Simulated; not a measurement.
# Surface energy of unrelaxed Ru(0001) from the total energies of slabs of growing thickness

I have computed total energies of Ru(0001) slabs with 5, 6 and 8 layers and want the surface energy, which helps decide whether another metal will spread on ruthenium. It is a difference of a few eV between energies of tens of thousands of eV, so the bulk energy that I subtract matters more than anything else. I shall take it from the slabs themselves, predict the energy of a 13-layer slab as a test, and then see what a separately computed bulk energy would have done.

The slabs are unrelaxed cuts of the hexagonal close-packed crystal, with one atom a layer in the surface cell. Starting structures of one or more of the runs came from the Crystallography Open Database.

| quantity | symbol | value | unit | origin |
| --- | --- | --- | --- | --- |
| total energy of the slab of 5 layers, one atom a layer | $E_{5}$ | −29391.3105 | eV | computed [1] |
| total energy of the slab of 6 layers, one atom a layer | $E_{6}$ | −35270.0050 | eV | computed [1] |
| total energy of the slab of 8 layers, one atom a layer | $E_{8}$ | −47027.3547 | eV | computed [1] |
| area of the surface cell | $A$ | 6.313 | Å² | from the cell, at the measured lattice constant |
| round value near the energy a layer, taken off to keep the numbers small | $\varepsilon_0$ | −5878.68 | eV | chosen origin |
| energy an atom of bulk Ru, separate run at its relaxed volume | $\varepsilon'$ | −5878.6901 | eV | computed [2] |

[1] Computed: unnamed code, plane-wave DFT, PBE, built-in PAW.

[2] Computed: unnamed code, plane-wave PAW DFT, PBE; relaxation of a reference phase for chemical potentials.

Constants: 16.0218 J/m² per eV/Å².

## Why the energy should be a straight line

I divide the total energy among the layers, $E(N)=\sum_{j=1}^{N}e_j$, and write $e_j=\varepsilon+d_j$, where $\varepsilon$ is the energy of a layer deep inside a thick slab. Then

$$E(N)=N\varepsilon+\sum_{j=1}^{N}d_j .$$

The excess $d_j$ dies away from each face because a metal screens a disturbance within a few layers. I now assume that the slab is thick enough for the two disturbed regions not to overlap. The sum then splits into two parts that no longer depend on $N$. The faces are equivalent by symmetry, through a mirror plane for odd $N$ and an inversion centre for even $N$, so each part equals $A\gamma$:

$$E(N)=2A\gamma+N\varepsilon .$$

To keep the digits, I take off a round multiple $N\varepsilon_0$:

$$y_N=E(N)-N\varepsilon_0=2A\gamma+Ns,\qquad s=\varepsilon-\varepsilon_0 .$$

Three points won't lie exactly on a line, so I minimise $Q=\sum_i(y_i-I-sN_i)^2$, with $I=2A\gamma$. Setting $\partial Q/\partial I=0$ gives $I=\bar y-s\bar N$. With this, $\partial Q/\partial s=0$ becomes

$$\sum_i N_i\left[(y_i-\bar y)-s(N_i-\bar N)\right]=0 .$$

The brackets sum to zero, so $N_i$ in front may be replaced by $N_i-\bar N$, and

$$s=\frac{\sum_i(N_i-\bar N)(y_i-\bar y)}{S_{NN}},\qquad S_{NN}=\sum_i(N_i-\bar N)^2 .$$

## The line through three slabs

The reduced energies are

$$y_5=-29391.3105-5(-5878.68)=2.0895\ \text{eV}$$

$$y_6=-35270.0050-6(-5878.68)=2.0750\ \text{eV}$$

$$y_8=-47027.3547-8(-5878.68)=2.0853\ \text{eV}$$

The means and the spread in thickness are

$$\bar N=\frac{5+6+8}{3}=6.3333,\qquad \bar y=\frac{2.0895+2.0750+2.0853}{3}=2.0833\ \text{eV}$$

$$S_{NN}=(5-6.3333)^2+(6-6.3333)^2+(8-6.3333)^2=4.6667$$

The slope follows:

$$s=\frac{(-1.3333)(0.0062)+(-0.3333)(-0.0083)+(1.6667)(0.0020)}{4.6667}\ \text{eV}$$

$$s=\frac{-0.005500+0.003333}{4.6667}\ \text{eV}=-4.64\times10^{-4}\ \text{eV}$$

The energy of a bulk-like layer and that of the two faces are therefore

$$\varepsilon=-5878.68-4.64\times10^{-4}=-5878.6805\ \text{eV}$$

$$2A\gamma=2.0833-6.3333(-4.64\times10^{-4})=2.086\ \text{eV}$$

With $1\ \text{eV/Å}^2=16.0218\ \text{J/m}^2$,

$$\gamma=\frac{2.086}{2\times6.313}\times16.0218=2.65\ \text{J/m}^2 .$$

For 13 layers the line gives

$$y_{13}=2.086+13(-4.64\times10^{-4})=2.080\ \text{eV},$$

that is, $E(13)=13\varepsilon_0+2.080$ eV.

## How firm is the line?

The thinner slabs show where the assumption of separate faces breaks down.

Slab energies: the other members of the series, which the estimate doesn't use (computed: unnamed code, plane-wave DFT, PBE, built-in PAW):

| layers | E − Nε₀ (eV) |
| --- | --- |
| 1 | 2.563 |
| 2 | 2.084 |
| 3 | 2.021 |
| 4 | 2.094 |

One layer lies far above the line, and three layers lie about 60 meV below it. The two-layer slab falls on it by accident, since its neighbours don't. From four layers on, the departures are about 10 meV or less. They are what I would expect from quantum-size oscillations and a fixed k mesh.

If each $y_i$ carries an independent error $\delta$, the formula for $s$ gives a variance $\delta^2\sum_i(N_i-\bar N)^2/S_{NN}^2=\delta^2/S_{NN}$. With $\delta\approx10$ meV the slope is uncertain by about 5 meV. The intercept lies about six layers from the mean thickness, so it is uncertain by about 30 meV, or 0.04 J/m². The 13-layer slab lies about as far away on the other side, and its prediction is equally uncertain.

## With a bulk energy from outside

If I subtract $N\varepsilon'$ from a separate bulk run, the linear law gives

$$\gamma'(N)=\frac{E(N)-N\varepsilon'}{2A}=\gamma+\frac{N(\varepsilon-\varepsilon')}{2A}.$$

The mismatch is counted once for every layer:

$$\varepsilon-\varepsilon'=-5878.6805+5878.6901=0.0096\ \text{eV}=9.6\ \text{meV}$$

For eight layers,

$$\gamma'=\frac{-47027.3547-8(-5878.6901)}{2\times6.313}\times16.0218=\frac{2.166}{2\times6.313}\times16.0218=2.75\ \text{J/m}^2,$$

and each further layer adds

$$\frac{d\gamma'}{dN}=\frac{0.0096}{2\times6.313}\times16.0218=0.012\ \text{J/m}^2 .$$

A thicker slab, which ought to improve the answer, makes it worse without limit.

Part of the mismatch is strain. The bulk run was relaxed, while the slabs keep the measured lattice constant, and leaving the minimum can only raise the energy. The relaxed lattice is wider than that of the slabs by about 0.8 per cent in the plane and 0.3 per cent along the axis. In a metal as stiff as ruthenium such a strain costs roughly 5 meV an atom, about half the mismatch. The rest is left to the different k meshes, the smearing, which is twice as wide in the slabs, and the scatter of the slope; I can't separate these here.

| step | symbol | value | unit |
| --- | --- | --- | --- |
| energy of 5 layers less 5 ε₀ | $y_{5}$ | 2.0895 | eV |
| energy of 6 layers less 6 ε₀ | $y_{6}$ | 2.0750 | eV |
| energy of 8 layers less 8 ε₀ | $y_{8}$ | 2.0853 | eV |
| mean number of layers | $\bar N$ | 6.3333 | – |
| mean of y | $\bar y$ | 2.0833 | eV |
| sum of squared deviations of N | $S_{NN}$ | 4.6667 | – |
| slope of y against N | $s$ | −4.64×10⁻⁴ | eV |
| energy of a bulk-like layer | $\varepsilon$ | −5878.6805 | eV |
| intercept: energy of the two faces | $2A\gamma$ | 2.086 | eV |
| surface energy | $\gamma$ | 2.65 | J/m² |
| predicted energy of 13 layers less 13 ε₀ | $y_{13}$ | 2.080 | eV |
| slope less separate bulk energy | $\varepsilon - \varepsilon'$ | 9.6 | meV |
| estimate from the slab of 8 layers with the separate bulk energy | $\gamma'$ | 2.75 | J/m² |
| drift of that estimate an added layer | $d\gamma'/dN$ | 0.012 | J/m² |

## Against the thicker slabs

| quantity | model | reference value | unit | model less reference |
| --- | --- | --- | --- | --- |
| energy of the 13-layer slab less 13 ε₀ | 2.080 | 2.081 (a) | eV | −0.0010 |
| surface energy | 2.65 | 2.69 (b) | J/m² | −0.040 (−1.5 %) |

(a) Full calculation, as in [1].

(b) Full calculation at the same level: line through the slabs of 10 and 13 layers.

The 13-layer energy agrees to about 1 meV. The fit could promise only about 30 meV, so such a close hit is partly luck. It does settle one doubt: had each layer added beyond the mean thickness $\bar N$ brought $\varepsilon'$ instead of $\varepsilon$, the 13-layer slab would lie some 60 meV lower than it does. The mismatch with the bulk run is therefore not just noise in my slope.

The reference for $\gamma$ is no firmer than my estimate. A line through 10 and 13 layers has the intercept $(13y_{10}-10y_{13})/3$, so an error in $y_{10}$ enters more than fourfold. A wobble of 5 meV there alone shifts $\gamma$ by about 0.03 J/m². The two values, 0.04 J/m² apart, agree within their scatter.

All this tests the linear law and the numerical noise, not the functional, which the slabs and the reference share.

## What I would use it for

A metal film tends to spread on clean ruthenium if $\gamma_\text{Ru}-\gamma_\text{film}-\gamma_\text{interface}$ is positive. An error in $\gamma_\text{Ru}$ enters this margin in full. With a margin of about 0.5 J/m², the noise of 0.04 J/m² does no harm, nor does the neglected relaxation, which lowers $\gamma$ by a per cent or two on a close-packed face.

The functional is the larger risk. PBE gives surface energies of metals too low, by a fifth or more for the noble ones. If ruthenium were off by only a tenth, that would be about 0.3 J/m², more than half the margin. I would therefore compute all three energies with the same functional, hoping for some cancellation, and would not decide a close case from them. An oxidised or gas-covered surface needs its own calculation.

Measured cost of this study's runs, whether or not they are used above (PBE, Ru, cutoff 420 eV):

| run | atoms | k-mesh | hardware | wall time |
| --- | --- | --- | --- | --- |
| SCF | 1 | 17×17×1 | 2 threads of Arm Neoverse N1, shared host | 11 s |
| SCF | 2 | 17×17×1 | 2 threads of Arm Neoverse N1, shared host | 18 s |
| SCF | 3 | 17×17×1 | 2 threads of Arm Neoverse N1, shared host | 34 s |
| SCF | 4 | 17×17×1 | 2 threads of Arm Neoverse N1, shared host | 35 s |
| SCF | 5 | 17×17×1 | 2 threads of Arm Neoverse N1, shared host | 57 s |
| SCF | 6 | 17×17×1 | 2 threads of Arm Neoverse N1, shared host | 84 s |
| SCF | 8 | 17×17×1 | 2 threads of Arm Neoverse N1, shared host | 2.1 min |
| SCF | 10 | 17×17×1 | 2 threads of Arm Neoverse N1, shared host | 3.1 min |
| SCF | 13 | 17×17×1 | 2 threads of Arm Neoverse N1, shared host | 4.2 min |
| cell relaxation | 2 | 16×16×9 | 4 threads of Arm Neoverse V2, overloaded host | 16 s |
